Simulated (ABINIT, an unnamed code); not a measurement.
# Quasiparticle gap of Ca2Pb (Fm-3m) in ABINIT, part 2 of 2

How does a plane-wave GW calculation on Ca2Pb (Fm-3m) run from the first input to the gap?

ABINIT 10.8.3.22 (patched build); LDA and many-body steps on it, plane waves. Known limits of the many-body steps: not at the basis limit; exchange with frozen shells missing; mesh may overstate the screening; no spin-orbit coupling; coarse k mesh.

So far. Step 2 (Ground state): The gap is indirect, with the least direct gap 0.05 eV higher. Step 3 (Empty states on the mesh, 2×2×2 mesh, 213 bands): On this mesh the gap is 0.672 eV.

**4. Screening, 2×2×2 mesh, 195 bands, screening to 176.9 eV**

The RPA dielectric matrix is built and inverted for each q.

This step: RPA screening on LDA, plane waves, norm-conserving pseudopotentials.

run.abi reads:

```
acell 3*1.0 Angstrom
rprim 
  0.000000000000 3.801573480000 3.801573480000
  3.801573480000 0.000000000000 3.801573480000
  3.801573480000 3.801573480000 0.000000000000
ntypat 2
znucl 20 82
natom 3
typat 1 1 2
xred 
  0.750000000000 0.750000000000 0.750000000000
  0.250000000000 0.250000000000 0.250000000000
  0.000000000000 0.000000000000 0.000000000000
pp_dirpath "pseudos"
pseudos "Ca.upf, Pb.upf"
ecut 30
ngkpt 2 2 2
nshiftk 1
shiftk 0 0 0
kptopt 1
chksymbreak 0
istwfk *1
occopt 1
irdwfk 1
optdriver 3
nband 195
ecuteps 6.5
inclvkb 2
awtr 1
symchi 1
indata_prefix "in"
outdata_prefix "out"
tmpdata_prefix "tmp"
```

Run with:

```bash
$ abinit run.abi > log
```

Numbers of over 12 decimals in the logs are rounded to 6 here.

What it wrote:

```text
.Version 10.8.3.22 of ABINIT. v10.8.2 released Aug 2026.

 Symmetries : space group Fm -3 m (#225); Bravais cF (face-center cubic)
[... echo of the input left out ...]
== DATASET  1 ==================================================================
-   mpi_nproc: 1, omp_nthreads: -1 (-1 if OMP is not activated)

--- !DatasetInfo
iteration_state: {dtset: 1, }
dimensions: {natom: 3, nkpt: 3, mband: 195, nsppol: 1, nspinor: 1, nspden: 1, mpw: 5817, }
cutoff_energies: {ecut:  30.0, pawecutdg:  -1.0, }
electrons: {nelect:   3.40000000E+01, charge:   0.00000000E+00, occopt:   1.00000000E+00, tsmear:   1.00000000E-02, }

 SCREENING: Calculation of the susceptibility and dielectric matrices

 Based on a program developped by R.W. Godby, V. Olevano, G. Onida, and L. Reining.
 Incorporated in ABINIT by V. Olevano, G.-M. Rignanese, and M. Torrent.
.Using double precision arithmetic ; gwpc =  8

[... cell and pseudopotentials left out ...]
--------------------------------------------------------------------------------

 ==== K-mesh for the wavefunctions ====
 Number of points in the irreducible wedge :     3
[... list of points left out ...]
 Together with 48 symmetry operations and time-reversal symmetry
 yields     8 points in the full Brillouin Zone.

 ==== Q-mesh for the screening function ====
 Number of points in the irreducible wedge :     3
[... list of points left out ...]
 Together with 48 symmetry operations and time-reversal symmetry
 yields     8 points in the full Brillouin Zone.

 setmesh: FFT mesh size selected  =    40x   40x   40
          total number of points  =        64000

 vcoul_init : cutoff-mode = AUXILIARY_FUNCTION
 q-points for optical limit:   1
     1)      0.000010    0.000020    0.000030

- screening: taking advantage of time-reversal symmetry
- Maximum band index for partially occupied states nbvw = 17
- Remaining bands to be divided among processors   nbcw = 178
- Number of bands treated by each node ~178

 Number of electrons calculated from density =   34.0000; Expected =   34.0000
 average of density, n =  0.045852
 r_s =    1.7332
 omega_plasma =   20.6555 [eV]

 calculating chi0 at frequencies [eV] :
  1    0.000000E+00    0.000000E+00
  2    0.000000E+00    2.065555E+01

--------------------------------------------------------------------------------
  q-point number  1        q = ( 0.000000, 0.000000, 0.000000) [r.l.u.]
--------------------------------------------------------------------------------
[... chi0 elements left out ...]
 For q-point:  0.000010 0.000020 0.000030
  dielectric constant =  57.0767
  dielectric constant without local fields =  74.3695

  Average fulfillment of the sum rule on Im[epsilon] for q-point    1 :     82.91  [%]
[... wings left out ...]
  q-point number  2        q = ( 0.500000, 0.000000, 0.000000) [r.l.u.]
--------------------------------------------------------------------------------
[... chi0 elements left out ...]
  Average fulfillment of the sum rule on Im[epsilon] for q-point    2 :     90.86  [%]

 [... 1 further q-points ...]
```

This step gave:

```yaml
eps_infinity_with_local_fields_on_this_mesh_along_the_program_s_q_direction: 57.08
the_same_without_local_fields: 74.37
plasma_frequency: 20.66 eV
plane_waves_in_the_screening_matrix: 561
```

Local fields lower ε∞ by 23 %. On a Γ-centred mesh this coarse the value itself is usually too large, while a short band sum pulls it down.

**5. Self-energy, 2×2×2 mesh, 195 bands, screening to 176.9 eV**

The self-energy is evaluated for the states that the input lists, and the levels follow from it, in one-shot runs by the linearised quasiparticle equation.

This step: G0W0 on LDA, plane waves, norm-conserving pseudopotentials.

run.abi: that of step 4 with these lines changed.

```diff
@@ -24,8 +24,19 @@
 irdwfk 1
-optdriver 3
+optdriver 4
 nband 195
+gwcalctyp 0
+ecutsigx 30
+symsigma 1
+nkptgw 3
+kptgw 
+  0.5000000000 0.0000000000 0.0000000000
+  0.5000000000 0.5000000000 0.0000000000
+  0.0000000000 0.0000000000 0.0000000000
+bdgw 
+  16 20
+  16 19
+  15 20
 ecuteps 6.5
-inclvkb 2
-awtr 1
-symchi 1
+irdscr 1
+ppmodel 1
 indata_prefix "in"
```

Run with:

```bash
$ abinit run.abi > log
```

What it wrote:

```text
.Version 10.8.3.22 of ABINIT. v10.8.2 released Aug 2026.

 Symmetries : space group Fm -3 m (#225); Bravais cF (face-center cubic)
[... echo of the input left out ...]
== DATASET  1 ==================================================================
-   mpi_nproc: 1, omp_nthreads: -1 (-1 if OMP is not activated)

--- !DatasetInfo
iteration_state: {dtset: 1, }
dimensions: {natom: 3, nkpt: 3, mband: 195, nsppol: 1, nspinor: 1, nspden: 1, mpw: 5817, }
cutoff_energies: {ecut:  30.0, pawecutdg:  -1.0, }
electrons: {nelect:   3.40000000E+01, charge:   0.00000000E+00, occopt:   1.00000000E+00, tsmear:   1.00000000E-02, }

 SIGMA: Calculation of the GW corrections

 Based on a program developped by R.W. Godby, V. Olevano, G. Onida, and L. Reining.
 Incorporated in ABINIT by V. Olevano, G.-M. Rignanese, and M. Torrent.
.Using double precision arithmetic ; gwpc =  8

[... cell and pseudopotentials left out ...]
--------------------------------------------------------------------------------

 ==== K-mesh for the wavefunctions ====
 Number of points in the irreducible wedge :     3
[... list of points left out ...]
 Together with 48 symmetry operations and time-reversal symmetry
 yields     8 points in the full Brillouin Zone.

 ==== Q-mesh for screening function ====
 Number of points in the irreducible wedge :     3
[... list of points left out ...]
 Together with 48 symmetry operations and time-reversal symmetry
 yields     8 points in the full Brillouin Zone.

 vcoul_init : cutoff-mode = AUXILIARY_FUNCTION
 q-points for optical limit:   1
     1)      0.000010    0.000020    0.000030
 setmesh: FFT mesh size selected  =    50x   50x   50
          total number of points  =       125000

 Number of electrons calculated from density =   34.0000; Expected =   34.0000
 average of density, n =  0.045852
 r_s =    1.7332
 omega_plasma =   20.6555 [eV]

 === KS Band Gaps ===
  >>>> For spin  1
   Minimum direct gap =   0.7222 [eV], located at k-point      :   0.5000  0.5000  0.0000
   Fundamental gap    =   0.6721 [eV], Top of valence bands at :   0.5000  0.0000  0.0000
                                       Bottom of conduction at :   0.5000  0.5000  0.0000
 SIGMA fundamental parameters:
 PLASMON POLE MODEL  1
 number of plane-waves for SigmaX                 5817
 number of plane-waves for SigmaC and W            561
 number of plane-waves for wavefunctions          5817
 number of bands                                   195
 number of independent spin polarizations            1
 number of spinorial components                      1
 number of k-points in IBZ                           3
 number of q-points in IBZ                           3
 number of symmetry operations                      48
 number of k-points in BZ                            8
 number of q-points in BZ                            8
 number of frequencies for dSigma/dE                 9
 frequency step for dSigma/dE [eV]                0.25
 number of omega for Sigma on real axis              0
 max omega for Sigma on real axis  [eV]           0.00
 zcut for avoiding poles [eV]                     0.10

 EPSILON^-1 parameters (SCR file):
 dimension of the eps^-1 matrix on file            561
 dimension of the eps^-1 matrix used               561
 number of plane-waves for wavefunctions          5817
 number of bands                                   195
 number of q-points in IBZ                           3
 number of frequencies                               2
 number of real frequencies                          1
 number of imag frequencies                          1

 matrix elements of self-energy operator (all in [eV])

 Perturbative Calculation

--- !SelfEnergy_ee
iteration_state: {dtset: 1, }
kpoint     : [   0.500,    0.000,    0.000, ]
spin       : 1
KS_gap     :    2.080
QP_gap     :    2.768
Delta_QP_KS:    0.688
data: !SigmaeeData |
     Band     E0 <VxcDFT>   SigX SigC(E0)      Z dSigC/dE  Sig(E)    E-E0       E
       16   3.272 -10.570 -11.729   0.877   0.777  -0.287 -10.789  -0.219   3.053
       17   3.272 -10.570 -11.729   0.877   0.777  -0.287 -10.789  -0.219   3.053
       18   5.351  -9.165  -4.494  -4.066   0.777  -0.288  -8.696   0.470   5.821
       19   5.525 -10.666  -5.051  -4.493   0.761  -0.314  -9.812   0.854   6.379
       20   5.525 -10.666  -5.051  -4.493   0.761  -0.314  -9.812   0.854   6.379

--- !SelfEnergy_ee
iteration_state: {dtset: 1, }
kpoint     : [   0.500,    0.500,    0.000, ]
spin       : 1
KS_gap     :    0.722
QP_gap     :    1.563
Delta_QP_KS:    0.841
data: !SigmaeeData |
     Band     E0 <VxcDFT>   SigX SigC(E0)      Z dSigC/dE  Sig(E)    E-E0       E
       16   3.222  -9.967 -11.595   1.061   0.780  -0.283 -10.409  -0.443   2.779
       17   3.222  -9.967 -11.595   1.061   0.780  -0.283 -10.409  -0.443   2.779
       18   3.944  -7.924  -3.696  -3.721   0.785  -0.273  -7.526   0.399   4.343
       19   4.752 -10.350  -5.027  -4.282   0.767  -0.304  -9.552   0.798   5.550

--- !SelfEnergy_ee
iteration_state: {dtset: 1, }
kpoint     : [   0.000,    0.000,    0.000, ]
spin       : 1
KS_gap     :    1.100
QP_gap     :    1.497
Delta_QP_KS:    0.397
data: !SigmaeeData |
     Band     E0 <VxcDFT>   SigX SigC(E0)      Z dSigC/dE  Sig(E)    E-E0       E
       15   3.056 -10.529 -11.430   0.764   0.776  -0.289 -10.636  -0.106   2.949
       16   3.056 -10.529 -11.430   0.764   0.776  -0.289 -10.636  -0.106   2.949
       17   3.056 -10.529 -11.430   0.764   0.776  -0.289 -10.636  -0.106   2.949
       18   4.156  -8.714  -4.718  -3.628   0.790  -0.266  -8.423   0.290   4.447
       19   5.088 -11.732  -5.682  -4.607   0.756  -0.322 -10.641   1.091   6.180
       20   5.088 -11.732  -5.682  -4.607   0.756  -0.322 -10.641   1.091   6.180

 New Fermi energy :        1.358985E-01 Ha ,    3.697986E+00 eV

 === QP Band Gaps ===
  >>>> For spin  1
   Minimum direct gap =   1.4971 [eV], located at k-point      :   0.0000  0.0000  0.0000
   Fundamental gap    =   1.2893 [eV], Top of valence bands at :   0.5000  0.0000  0.0000
                                       Bottom of conduction at :   0.5000  0.5000  0.0000

== END DATASET(S) ==============================================================
================================================================================

 -outvars: echo values of variables after computation  --------
           etotal      0.0000000000E+00
            nband         195
             nkpt           3
          spgroup         225
 [... the other variables as echoed above ...]

 Calculation completed.
```

Numbers from this step:

* G0W0 gap on the points computed: 1.29 eV
* starting gap on the mesh: 0.6721 eV
* k of the valence top: 0.5, 0, 0
* k of the conduction bottom: 0.5, 0.5, 0
* Z at the valence top: 0.777
* Z at the conduction bottom: 0.785
* least direct G0W0 gap on the computed points: 1.498 eV

The gap on the mesh goes from 0.67 eV to 1.29 eV, a correction of +0.62 eV.

Limits: finite bands, cutoff and mesh; model gap, bands may invert with spin-orbit coupling; exchange with frozen shells missing; no spin-orbit coupling; coarse k mesh. v1 is the top filled band, c1 the lowest empty one. The levels before and after the correction (eV, zero at the valence-band top of each column):

```
           conduction bottom  valence top
Kohn-Sham               0.67         0.00
     G0W0               1.29         0.00
```

```
                       level  energy (eV)
Kohn-Sham    (0.5 0 0) v2-v1        0.000
Kohn-Sham       (0.5 0 0) c1        2.079
Kohn-Sham    (0.5 0 0) c2-c3        2.253
Kohn-Sham  (0.5 0.5 0) v2-v1       -0.050
Kohn-Sham     (0.5 0.5 0) c1        0.672
Kohn-Sham     (0.5 0.5 0) c2        1.481
     G0W0    (0.5 0 0) v2-v1        0.000
     G0W0       (0.5 0 0) c1        2.768
     G0W0    (0.5 0 0) c2-c3        3.326
     G0W0  (0.5 0.5 0) v2-v1       -0.274
     G0W0     (0.5 0.5 0) c1        1.290
     G0W0     (0.5 0.5 0) c2        2.497
```

**7. What came out**

- LDA gap: 0.67 eV, indirect
- G0W0 gap on the mesh: 1.29 eV
- GW settings: 2×2×2 mesh, 195 bands, screening to 176.9 eV, Godby-Needs plasmon pole
- known limits: not at the basis limit; exchange with frozen shells missing; mesh may overstate the screening; no spin-orbit coupling; coarse k mesh

What this shows: G0W0 moves the gap on the mesh from 0.67 eV to 1.29 eV (+0.62 eV), with Z of 0.78 and 0.79 at the edges. Local fields lower the RPA ε∞ on this mesh from 74.37 to 57.08; a Γ-centred mesh this coarse tends to raise both, most where the direct gap is narrow, while a short band sum lowers them. Bands and cutoff are finite, so the gap is not at the basis limit. The miss can reach some tenths of an eV and take either sign; the mesh is an error of its own. The 2×2×2 mesh is coarse for this cell, which bears on the long-range parts of exchange and screening. Where an edge is built on 6p states of lead, bismuth or thallium, scalar-relativistic gaps usually stand too wide, by a few tenths to over one eV. The norm-conserving file of at least one element keeps a d shell over frozen s and p shells of the same row. Exchange with those shells is missing from the self-energy, an error of 0.3 to 0.9 eV in cases checked, whose sign depends on which edge lies on those atoms. The RPA ε∞ on this mesh reaches over 25; with a narrow direct gap a coarse mesh can overstate it, and the correction is then too small. The many-body steps are scalar-relativistic: spin-orbit coupling is not in them.

[Paths, hosts, dates, memory and timing lines, banners, echoed tables and standing remarks are left out of the program output.]

[Logs are printed without paths, hosts, clocks, repeated set-up lines and the standing remarks that a program may print on its own settings, such as how far it seeks lower states.]

[Runs of the session that timed out or met a known fault of the program may be left out.]

[Hosts, paths, dates, database ids (printed as entryN), source tags and the programs' standing remarks are cut or masked in the printed files.]

[G0W0 gaps are taken among the corrected bands and points alone; a level outside them can change the order at an edge.]

[Where the unnamed code stands beside ABINIT at settings called matched, ABINIT's density can come from a denser mesh and the files from another edition; pairs whose starting gaps differed by over 0.03 eV were left out, so agreement reads better than it is.]
